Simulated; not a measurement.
Computed results, one entry a study.

### K2TiF6 (P-3m1):V_K-H (0), core-level shifts

The cell holds 54 atoms: 11 K, 6 Ti, 36 F and 1 H. Cell: a = 9.876 Å, b = 9.876 Å, c = 9.207 Å, α = 90.0°, β = 90.0°, γ = 120.0°. It derives from K2TiF6 (space group P-3m1). Nearest the centre at fractional (0.667, 0.667, 0.650): H54 at 2.33 Å, F47 at 2.62 Å, F41 at 2.62 Å, F37 at 2.88 Å, F44 at 2.89 Å, F50 at 2.93 Å, F51 at 2.94 Å, F52 at 2.99 Å.

| Property | Result |
| --- | --- |
| method | plane-wave PAW DFT, r2SCAN; core-level binding energies by total-energy differences with a full core hole, atom by atom; PAW set soft_1 |
| program | unnamed code |
| settings | cutoff 500 eV, 1×1×1 k-mesh, smearing width 0.01 eV, host energy dense -1162.48 eV/atom, host miss at planned k 0.0006507 eV/atom, planned k 1x1x1 Gamma-centred, labelled K_a: 4, F_b: 18, F_c: 46, F_d: 36, F_e: 51, F_f: 14, K_g: 29, PAW set soft 1, cell from the host's, relaxed in a run of its own |
| cost | 1 run, 6.9 min in all on 4 threads of Arm Neoverse V1, shared host (the runs of this entry) |
| notes | In doubt: the core-hole state may not be the lowest, which bears on core levels. One k-point samples the zone, so gaps and level spacings can miss the band edges. What this leaves open: sampling at the zone centre alone can move energies of charged and open-shell states by tenths of an eV or more in cells of this size; r2SCAN makes the gap too small and tends to spread out bound carriers. |
| shift of F 1s on F47, 2.6 Å from the centre | +1.64 eV |
| shift of F 1s on F15, 3.1 Å from the centre | +0.38 eV |
| shift of K 2p on K30, 3.5 Å from the centre | -0.11 eV |
| shift of F 1s on F52, 3.0 Å from the centre | -0.04 eV |

The largest shift is +1.64 eV, on F47: a higher binding energy, as for an atom that has lost valence charge or screens less. Total-energy differences hold the final-state screening. The far atom is only some ångströms off, so it stands for the bulk roughly; holes see their images.

[Hosts, paths, dates, database ids (printed as entryN), source tags and the programs' standing remarks are cut or masked in the printed files.]
